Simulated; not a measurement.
# Formation energy and levels of the substitutional impurity Mo_V in NaCaVO4 (Cmcm), part 2 of 2

Charge states of Mo_V in NaCaVO4 (Cmcm), set against the band edges. Model: a cell of 28 host atoms with 1 V taken out and 1 Mo put in.

Place-levels on PBEsol runs: charge-transition levels and formation energies with image-charge correction and potential alignment at the atomic sites; PAW set soft_1.

So far. Step 4 (Levels against the band edges, PBEsol, k-mesh 1x1x1 …): Under PBEsol the gap is 3.67 eV, (+1/0) 3.30, (0/−1) 3.73 (outside the gap) (with band filling) eV; the stage before (PBEsol, at other k-points) gave a gap of 3.67 eV and levels within 0.06 eV of these.

## 6. Levels against the band edges, PBEsol, k-mesh 1x1x1 zone corner

The energy is taken again at a 1×1×1 shifted mesh, on the same structure.

Input file qm1.s2/input.yaml:

```yaml
crystal:
  checkpoint: "../qm1.relax_smeared.run"
  host: checkpoint
total_charge: -1
basis:
  ecutwfc: 420
  xc_grid: 2
hamiltonian:
  xc: pbesol
  pseudopotentials: { kind: paw, paw: { folder: soft_1 }, xc_functional: pbe }
kpoints:
  mp_grid: { grid: [1, 1, 1], shift: [0.5, 0.5, 0.5] }
scf:
  occupations: { method: fermi_dirac, width: 0.01 }
  max_iter: 100
output:
  forces: true
  eigenvalues: true
  charged_corrections:
    epsilon: [3.41, 3.4, 3.29]
    static_epsilon: [23.61, 8.76, 7.34]
    defect_position: [0.5, 0.352057, 0.25]
checkpoint:
  read: "../qm1.relax_smeared.run"
  write: "../qm1.s2.run"
  compress: false
  write_wavefunctions: false
  write_every: 100000
```

Run time: 2.8 s. Hardware: 4 threads of Arm Neoverse V1, shared host; peak memory 0.63 GiB.

Input file levels.s2.yaml:

```yaml
host:
  run: host.s2.run
  levels_from: { run: edges.s2.run }
states: [qm1.s2.run, q0_M1.s2.run, qp1.s2.run, qm1_M2.s2.run]
geometry_from:
  qm1.s2.run: qm1.relax_smeared.run
  q0_M1.s2.run: q0_M1.relax.run
  qp1.s2.run: qp1.relax.run
  qm1_M2.s2.run: qm1_M2.relax.run
  host.s2.run: host.relax.run
chemical_potentials:
  V:
    energy: -2885.293891
    dataset: "<sha256 of the dataset>"
  Mo:
    energy: -4897.504667
    dataset: "<sha256 of the dataset>"
```

Started as:

```bash
dft place-levels levels.s2.yaml -- --threads 4 --pin off --max-ram 15073MiB
```

The job ended after 0.24 s (4 threads).

Under PBEsol the gap is 3.67 eV, (+1/0) 3.29, (0/−1) 3.67 (with band filling) eV; the stage before (PBEsol, at other k-points) gave a gap of 3.67 eV and levels within 0.05 eV of these.

## 7. Placing the levels, PBEsol, k-mesh 2x2x2 Gamma

The energy is taken again at a 2×2×2 Γ-centred mesh, on the same structure.

qm1.s3/input.yaml, as its differences from qm1.s2/input.yaml of step 6:

```diff
@@ -11,3 +11,3 @@
 kpoints:
-  mp_grid: { grid: [1, 1, 1], shift: [0.5, 0.5, 0.5] }
+  mp_grid: { grid: [2, 2, 2] }
 scf:
@@ -24,3 +24,3 @@
   read: "../qm1.relax_smeared.run"
-  write: "../qm1.s2.run"
+  write: "../qm1.s3.run"
   compress: false
```

Elapsed: 14 s, on 4 threads; peak memory 1.5 GiB.

Input file levels.s3.yaml:

```yaml
host:
  run: host.s3.run
  levels_from: { run: edges.s3.run }
states: [qm1.s3.run, q0_M1.s3.run, qp1.s3.run, qm1_M2.s3.run]
geometry_from:
  qm1.s3.run: qm1.relax_smeared.run
  q0_M1.s3.run: q0_M1.relax.run
  qp1.s3.run: qp1.relax.run
  qm1_M2.s3.run: qm1_M2.relax.run
  host.s3.run: host.relax.run
chemical_potentials:
  V:
    energy: -2885.293891
    dataset: "<sha256 of the dataset>"
  Mo:
    energy: -4897.504667
    dataset: "<sha256 of the dataset>"
```

Started as:

```bash
dft place-levels levels.s3.yaml -- --threads 4 --pin off --max-ram 15073MiB
```

Wall time 0.28 s (4 threads).

Under PBEsol the gap is 3.67 eV, (+1/0) 3.32, (0/−1) 3.67 (with band filling) eV; the stage before (PBEsol, at other k-points) gave a gap of 3.67 eV and levels within 0.03 eV of these.

## 8. place-levels, PBEsol, k-mesh 3x3x3 Gamma

The energy is taken again at a 3×3×3 Γ-centred mesh, on the same structure.

qm1.s4/input.yaml, as its differences from qm1.s3/input.yaml of step 7:

```diff
@@ -11,3 +11,3 @@
 kpoints:
-  mp_grid: { grid: [2, 2, 2] }
+  mp_grid: { grid: [3, 3, 3] }
 scf:
@@ -24,3 +24,3 @@
   read: "../qm1.relax_smeared.run"
-  write: "../qm1.s3.run"
+  write: "../qm1.s4.run"
   compress: false
```

Run time: 43 s. Hardware: 4 threads; peak memory 1.6 GiB.

Input file levels.s4.yaml:

```yaml
host:
  run: host.s4.run
  levels_from: { run: edges.s4.run }
states: [qm1.s4.run, q0_M1.s4.run, qp1.s4.run, qm1_M2.s4.run]
geometry_from:
  qm1.s4.run: qm1.relax_smeared.run
  q0_M1.s4.run: q0_M1.relax.run
  qp1.s4.run: qp1.relax.run
  qm1_M2.s4.run: qm1_M2.relax.run
  host.s4.run: host.relax.run
chemical_potentials:
  V:
    energy: -2885.293891
    dataset: "<sha256 of the dataset>"
  Mo:
    energy: -4897.504667
    dataset: "<sha256 of the dataset>"
```

Started as:

```bash
dft place-levels levels.s4.yaml -- --threads 4 --pin off --max-ram 15073MiB
```

It took 0.26 s on 4 threads.

Under PBEsol the gap is 3.67 eV, (+1/0) 3.32, (0/−1) 3.67 (with band filling) eV; the stage before (PBEsol, at other k-points) gave a gap of 3.67 eV and levels within 0.00 eV of these.

## 9. Side by side

Levels between neighbouring charges, in eV above each run's own valence top:

|  | gap (eV) | (+1/0) | (0/−1) | CPU time a state at this stage (restarts are quicker than cold starts) |
| --- | --- | --- | --- | --- |
| PBEsol, 2×2×2 shifted mesh | 3.67 | 3.32 | 3.67 | 94 s |
| k-mesh 1x1x1 Gamma | 3.67 | 3.30 | 3.73 | 15 s |
| k-mesh 1x1x1 quarter point | 3.67 | 3.33 | 3.67 | 14 s |
| k-mesh 1x1x1 zone corner | 3.67 | 3.29 | 3.67 | 17 s |
| k-mesh 2x2x2 Gamma | 3.67 | 3.32 | 3.67 | 78 s |
| k-mesh 3x3x3 Gamma | 3.67 | 3.32 | 3.67 | 4.6 min |

Cost of the single points in the series (mean over the states), on Arm Neoverse V1, shared host:

```
                   setting  threads  wall time  peak memory (GiB)  SCF cycles  plane waves
        k-mesh 1x1x1 Gamma        4      4.4 s               0.67          13         7527
k-mesh 1x1x1 quarter point        4        4 s               0.89           4         7527
  k-mesh 1x1x1 zone corner        4        5 s               0.80          17         7527
        k-mesh 2x2x2 Gamma        4       21 s                1.7          12         7527
        k-mesh 3x3x3 Gamma        4       72 s                2.0          12         7527
```

## 10. Summary of results

```json
{
 "gap of the host": "3.67 eV (PBEsol)",
 "level (plus 1/0)": "3.32 eV above the valence top",
 "level (0/minus 1)": "3.67 eV above the valence top, at the conduction bottom (3.80 eV above the valence top without the band-filling term)",
 "lowest of the charges placed, just above the valence top (0.02 eV)": "+1",
 "lowest of the charges placed, just below the conduction bottom (0.02 eV)": "0",
 "lowest formation energy at mid-gap of the charges run, elemental references": "1.55 eV"
}
```

Of the charges placed (−1, 0 and +1), the lowest changes at 3.32 eV (+1/0) above the valence top, in a gap of 3.67 eV. (+1/0) lies nearer to a band edge than the share of the finite-size correction in it (0.54 eV), and that correction holds for a localised charge alone. Charges above +1 were not placed, so these runs say nothing of levels that involve them. States placed: +1 at 0 μB; 0 at 1 μB; −1 at 2 μB and 0 μB. Other spin states or structures, where not listed, weren't placed. The program finds carriers beyond a band edge of the host and adds a band-filling term at charge −1 (-0.13 eV); steps to such a charge show no bound level, and a defect level inside a band would be read the same way. Against the last setting (k-mesh 3x3x3 Gamma) the levels differ by up to 0.06 eV at k-mesh 1x1x1 Gamma, 0.01 eV at k-mesh 1x1x1 quarter point, 0.03 eV at k-mesh 1x1x1 zone corner, 0.00 eV at k-mesh 2x2x2 Gamma; coarse members of the series are not the defect's levels. Mo is taken at its element; compounds, which aren't counted here, bound the chemical potentials and would shift these formation energies. The program doubts the alignment of potentials for at least one state, a sign that the cell is small. Keep in mind: the images are only 5.8 Å apart; PBEsol makes the gap too small and tends to spread out bound carriers; where a gas molecule sets a chemical potential or the host's formation energy, its binding is uncorrected.

[Logs are printed without paths, hosts, clocks, repeated set-up lines and the standing remarks that a program may print on its own settings, such as how far it seeks lower states.]

[Hosts, paths, dates, database ids (printed as entryN), source tags and the programs' standing remarks are cut or masked in the printed files.]

[Where a table of states has a column of steps, it counts the stored structures, which are thinned; the runs took as many ionic steps or more.]

[A defect's name tells the site on which it was built; relaxed atoms can leave that site.]

[For some hosts the program warned that the k-mesh of the response run may be too coarse for force constants and the static dielectric constant; such warnings are not shown here.]
